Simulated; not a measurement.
# Cr_C (+1) in a 128-atom cell of C (Fd-3m), part 2 of 2

One charge state (+1) of a substitutional impurity in C (Fd-3m), run in a cell of 128 host atoms with 1 C taken out and 1 Cr put in.

Plane-wave PAW DFT, PBEsol; relaxation and single points of a defect supercell at fixed charge in a uniform background.

So far: Set-up; Relaxation, PBEsol.

## Step 3: Single point on the relaxed structure

Level of this step: plane-wave PAW DFT, PBEsol; single point of a charged defect supercell on the structure relaxed with PBEsol; PAW set soft_1.

Defect states can disperse in a cell of this size, so the energy is taken again at a 2×2×2 shifted mesh, on the relaxed structure. This run also reports how far each state near the gap is spread, and the spin density at the nuclei.

The sampling is now a 2×2×2 shifted mesh.

File qp1_M1.point/input.yaml:

```yaml
crystal:
  checkpoint: "../qp1_M1.relax.run"
  host: checkpoint
total_charge: 1
basis:
  ecutwfc: 420
  xc_grid: 2
hamiltonian:
  xc: pbesol
  pseudopotentials: { kind: paw, paw: { folder: soft_1 }, xc_functional: pbe }
kpoints:
  mp_grid: { grid: [2, 2, 2], shift: [0.5, 0.5, 0.5] }
magnetization:
  spin_polarized: true
  initial_magnetization: 1
  spin_locking: { lock_magnetization: hard }
scf:
  occupations: { method: fermi_dirac, width: 0.01 }
  max_iter: 80
output:
  forces: true
  eigenvalues: true
  charged_corrections:
    epsilon: 5.87
    static_epsilon: 5.87
    defect_position: [0.5, 0.5, 0.5]
  eigenstates: { localisation: true }
  populations: true
  efg: {}
checkpoint:
  read: "../qp1_M1.relax.run"
  write: "../qp1_M1.point.run"
  compress: false
  write_wavefunctions: false
  write_every: 100000
```

On the command line:

```console
dft run input.yaml --threads 4 --pin off --max-ram 7536MiB --backend cpu --events-out ev --progress --plain --runs-dir out
```

Numbers of over 12 decimals in the logs are rounded to 6 here.

The program printed:

```text
[...]
Warning: at least one further symmetry operation maps every atom of the structure, as the run holds it, onto an atom to within 3.36e-5 (fractional), and is not used: no operation is sought that the atoms, as the run holds them, miss by more than 2.00e-5, [...]
crystal.checkpoint: the structure is that of <dir>, a `relax` run, at its step 14: its result, under pbesol at a charge of 1 e; 128 atoms read, 0 with a starting moment; crystal.structure_sha256 for this input is
[...]
Crystal: 128 atoms, lattice volume = 718.100 Å³
Basis set: ecut = 420 eV, 14163 PW (Γ), exchange–correlation on 144×144×144 points (8 copies of the dense FFT grid, shifted against one another)
Bands: 389, of which v1, the nominal top of the filled ones, is band 261 counted from 1 (260 counted from 0)
Symmetry: 1 space group operations
[...]
k-points: 4 of 8 (time reversal used)
[...]
Starting moments: Σ|m| = 1 μB on 128 of 128 sites; this step starts from the density that it was given
[...]
SCF iter  15: F=-34681.940349 eV  HF=-34681.940349 eV  |F-HF|=9.31e-10  |Δ(HF+E_count)|=   2.60e-9  Δρ=2.23e-7 (↑2.23e-7 ↓1.21e-7)  dr2=1.01e-9  dr2_m=5.61e-11  M=1.000 μB ∫|m|=1.510 μB  ethr=1.54e-12  ⟨swp⟩=1.0  Hψ=7616  notcnv=0
SCF 1 converged in 15 iterations: F = -34681.940349 eV  dr2 = 1.01e-9
[...]
SCF converged after 15 iterations
Stability checked in part: among states of this total moment the steps that led to this state did not find it unstable. No probe was made; neither looks for a lower state of another moment (fixed_total_moment; see scf.lower_state_search)
an eigenvalue changed by more than its tolerance at an iteration that met the thresholds in force, so the SCF went on 1 time: the last check was not made
the last check of whether an eigenvalue changes by more than its tolerance under the output density was not made (no_room)
Magnetization: 1.0000 μB (261.0000 up, 260.0000 down)
Absolute magnetization: 1.5107 μB (∫|ρ↑−ρ↓|, with the PAW one-centre terms)
[...]
Per-site moments (μB) at R_I (Å): [(-0.00067166, 0.634060), (-0.000630582, 0.633966), (-0.000664203, 0.633798), [... 125 left out ...]
Free energy (F): -34681.940349 eV
[...]
Internal energy: -34681.935723 eV  (E = F + TS)
E sigma→0 (E₀):  -34681.938036 eV
Entropy (-TS):   -0.004627 eV (-0.036 meV/atom)
Fermi energy:    13.489364 (↑ 13.485908, ↓ 13.988928) eV
[...]
--- Forces (eV/Å), atoms counted from 1 ---
  atom   1  C      0.03644471     0.02130315     0.02068070
  atom   2  C     -0.04208776    -0.02119842    -0.02064072
  [... 50 atoms left out ...]
  atom  53  C      0.19874730    -0.09031074    -0.09149481
  atom  54  C     -0.54480160    -0.08268484    -0.08147479
  [... 23 atoms left out ...]
  atom  78  C      0.01447874    -0.40938147     0.07368663
  [... 5 atoms left out ...]
  atom  84  C      0.01720719     0.07288699    -0.40706578
  atom  85  Cr     0.32759871     0.34073651     0.34163359
  atom  86  C     -0.23042770     0.09887942     0.10435547
  atom  87  C      0.03041786    -0.00712230    -0.06945450
  [... 3 atoms left out ...]
  atom  91  C      0.01897954    -0.10866132     0.20805083
  [... 1 atom left out ...]
  atom  93  C      0.02807143    -0.06529942    -0.01141964
  [... 23 atoms left out ...]
  atom 117  C      0.13549665     0.00156068    -0.00128481
  [... 11 atoms left out ...]
  max |Σ_I F_I| component: 3.69e-6 eV/Å
--- PAW observables at the nuclei: V_zz in 10²¹ V/m², potentials from the cell's mean, atoms counted from 1 ---
  [... 104 lines on atoms farther from the defect left out ...]
  atom  53  C  V_zz =    +0.551943   η = 0.3307   by run symmetry: allowed
            electrostatic potential = -418.979311 V   contact ρ = 860.066340 e/Å³   contact ρ_s (e/Å³): all electrons +0.083503, valence +0.084843
  atom  54  C  V_zz =    -2.277632   η = 0.3355   by run symmetry: allowed
[...]
atom  78  C  V_zz =    -2.193770   η = 0.1223   by run symmetry: allowed
[...]
atom  84  C  V_zz =    -2.193519   η = 0.1207   by run symmetry: allowed
[...]
atom  85  Cr V_zz =    -3.563614   η = 0.9148   by run symmetry: allowed
[...]
atom  86  C  V_zz =    -2.254279   η = 0.2073   by run symmetry: allowed
[...]
atom  87  C  V_zz =    +0.230849   η = 0.3707   by run symmetry: allowed
[...]
atom  91  C  V_zz =    +0.346192   η = 0.4702   by run symmetry: allowed
[...]
atom  93  C  V_zz =    +0.232907   η = 0.3595   by run symmetry: allowed
[...]
atom 117  C  V_zz =    +0.531188   η = 0.2220   by run symmetry: allowed
[...]
--- Charged-cell corrections in eV (Makov–Payne, q = +1.000 e, ε = 5.870) ---
[...]
E_corr1          = +0.395605  (monopole, q²α_M/2εL)
[...]
--- Band table (eV; the first three rows and the last of 8) ---
[...]
[... further k-points left out ...]
--- Löwdin populations: 128 sites ---
  site symbol       q [e]    m [muB]
     0      C      3.9818    -0.0010
     1      C      3.9818    -0.0009
  [... 50 atoms left out ...]
    52      C      3.9902     0.0069
    53      C      4.1152    -0.0383
  [... 23 atoms left out ...]
    77      C      4.1128    -0.0384
  [... 5 atoms left out ...]
    83      C      4.1129    -0.0384
    84     Cr     13.1405     1.1761
    85      C      4.1464    -0.0349
    86      C      3.9822     0.0117
  [... 3 atoms left out ...]
    90      C      3.9851     0.0029
  [... 1 atom left out ...]
    92      C      3.9822     0.0116
  [... 23 atoms left out ...]
   116      C      3.9801     0.0041
  [... 11 atoms left out ...]
  spilling = 0.003207 (of n_electrons = 521.000000)
```

Elapsed: 6.5 min, on 4 threads of Arm Neoverse V1, shared host; peak memory 5.6 GiB.

Reading the cycles: dr2 is the Hartree energy of the density residual (eV), the measure of convergence; HF is the Harris–Foulkes estimate of the energy, which meets the free energy F at convergence.

Under PBEsol at a 2×2×2 shifted mesh the largest force component on this structure is 0.54 eV/Å, so it isn't at rest in these settings.

States next to the filling edge at the first k-point, on the run's own zero (eigenstates.tsv). The participation number counts the atoms that a state is spread over, of 128; bands count from 0.

| spin | band | energy (eV) | occupation | participation | largest share on | share |
| --- | --- | --- | --- | --- | --- | --- |
| down | 254 | 12.396 | 1.00 | 37.5 | Cr85 | 0.10 |
| down | 255 | 12.565 | 1.00 | 53.1 | Cr85 | 0.10 |
| down | 256 | 12.589 | 1.00 | 54.5 | Cr85 | 0.10 |
| down | 257 | 12.990 | 1.00 | 113.7 | Cr85 | 0.03 |
| down | 258 | 13.443 | 1.00 | 115.7 | Cr85 | 0.03 |
| down | 259 | 13.475 | 1.00 | 115.4 | Cr85 | 0.03 |
| down | 260 | 14.504 | 0.00 | 1.9 | Cr85 | 0.72 |
| down | 261 | 14.820 | 0.00 | 1.9 | Cr85 | 0.72 |
| down | 262 | 17.047 | 0.00 | 6.7 | Cr85 | 0.36 |
| down | 263 | 17.093 | 0.00 | 6.6 | Cr85 | 0.35 |
| down | 264 | 17.148 | 0.00 | 6.9 | Cr85 | 0.35 |
| up | 255 | 12.502 | 1.00 | 84.1 | Cr85 | 0.07 |
| up | 256 | 12.531 | 1.00 | 81.2 | Cr85 | 0.07 |
| up | 257 | 12.970 | 1.00 | 117.9 | Cr85 | 0.03 |
| up | 258 | 13.382 | 1.00 | 3.5 | Cr85 | 0.53 |
| up | 259 | 13.422 | 1.00 | 6.9 | Cr85 | 0.38 |
| up | 260 | 13.440 | 0.99 | 19.8 | Cr85 | 0.21 |
| up | 261 | 13.497 | 0.26 | 7.8 | Cr85 | 0.35 |
| up | 262 | 16.797 | 0.00 | 6.9 | Cr85 | 0.35 |
| up | 263 | 16.828 | 0.00 | 6.7 | Cr85 | 0.34 |
| up | 264 | 16.886 | 0.00 | 6.8 | Cr85 | 0.34 |
| up | 265 | 18.293 | 0.00 | 118.1 | C83 | 0.01 |

Löwdin populations of the atoms near the centre, and their excess over far atoms of the same element, which can also hold differences between inequivalent host sites (the log counts sites from 0):

| atom | distance from the centre (Å) | electrons | excess |
| --- | --- | --- | --- |
| Cr85 | 0.09 | 13.140 | - |
| C86 | 1.71 | 4.146 | 0.165 |
| C54 | 1.78 | 4.115 | 0.133 |
| C84 | 1.80 | 4.113 | 0.131 |
| C78 | 1.80 | 4.113 | 0.131 |
| C117 | 2.53 | 3.980 | -0.002 |
| C53 | 2.53 | 3.990 | 0.008 |
| C93 | 2.54 | 3.982 | 0.000 |

The largest moments in the atoms' spheres: Cr85 0.84, C54 -0.02, C78 -0.02, C84 -0.02, C86 -0.02, C83 0.01 μB.

Isotropic hyperfine couplings from the contact spin densities (Fermi contact term with core polarisation, no dipolar part), the largest:

| atom | isotope | distance from the centre (Å) | contact spin density (e/Å³) | A (MHz) |
| --- | --- | --- | --- | --- |
| C83 | 13C | 2.56 | 0.129 | 21.4 |
| C77 | 13C | 2.56 | 0.128 | 21.4 |
| Cr85 | 53Cr | 0.09 | -0.556 | 20.9 |
| C87 | 13C | 2.55 | 0.108 | 18.0 |
| C93 | 13C | 2.54 | 0.108 | 17.9 |
| C86 | 13C | 1.71 | -0.0997 | -16.6 |
| C109 | 13C | 2.56 | 0.0919 | 15.3 |
| C115 | 13C | 2.56 | 0.0917 | 15.3 |
| C84 | 13C | 1.80 | -0.0889 | -14.8 |
| C78 | 13C | 1.80 | -0.0889 | -14.8 |

From the caveats of place-levels on the PBEsol run of this state at a 2×2×2 shifted mesh, each cut to its opening words:

- charge +1 (1 μB): a band-filling correction moves a carrier to the host's band edge, which changes its energy by -0.263 eV

## Step 4: Results

| Item | Value |
| --- | --- |
| charge | +1 |
| total moment | 1.00 μB, locked in the input |
| energy gained in the first finished relaxation of this state as set up | 13.06 eV, from the randomly displaced start |
| largest displacement from the ideal sites | 0.26 Å |
| neighbours of Cr85 | C 1.77, C 1.77, C 1.77, C 1.81, C 2.46, C 2.48, C 2.48 Å |
| move of Cr85 off its site | 0.09 Å |
| states at the filling edge | filled in part |
| largest moment in an atom's sphere | 0.84 μB on Cr85 |

**Reading.** At charge +1 the cell relaxes by 13.06 eV from its start (a figure that depends in part on that start) in its first finished relaxation; after the last one (PBEsol) atoms stand up to 0.26 Å from the ideal sites. place-levels (PBEsol) holds charge +1 at 1 μB, and puts (+1/0) at 0.00 eV (with band filling) above the valence top, with a gap of 4.02 eV. The energy fell by 13.062 eV from the randomly displaced start; against the sites as typed, C78 ends farthest off, by 0.26 Å, once the mean shift is taken out. Against a neutral run at the same places, place-levels reads the difference in charge as narrow (1.20 Å where it is widest against the cell, wide from 1.42 Å); the carrier so read can be that of either run. Under PBEsol at a 2×2×2 shifted mesh, some levels at the filling edge are filled in part, under a smearing of 0.01 eV. Under PBEsol at a 2×2×2 shifted mesh, the place-levels run that reads this state adds a band-filling term of -0.26 eV, which it does where it finds carriers beyond a band edge of the host. Limits: PBEsol makes the gap too small and tends to spread out bound carriers; force components of up to 0.54 eV/Å remain in a run at the final settings.

[Logs are printed without paths, hosts, clocks, repeated set-up lines and the standing remarks that a program may print on its own settings, such as how far it seeks lower states.]

[Hosts, paths, dates, database ids (printed as entryN), source tags and the programs' standing remarks are cut or masked in the printed files.]

[A defect's name tells the site on which it was built; relaxed atoms can leave that site.]

[For some hosts the program warned that the k-mesh of the response run may be too coarse for force constants and the static dielectric constant; such warnings are not shown here.]
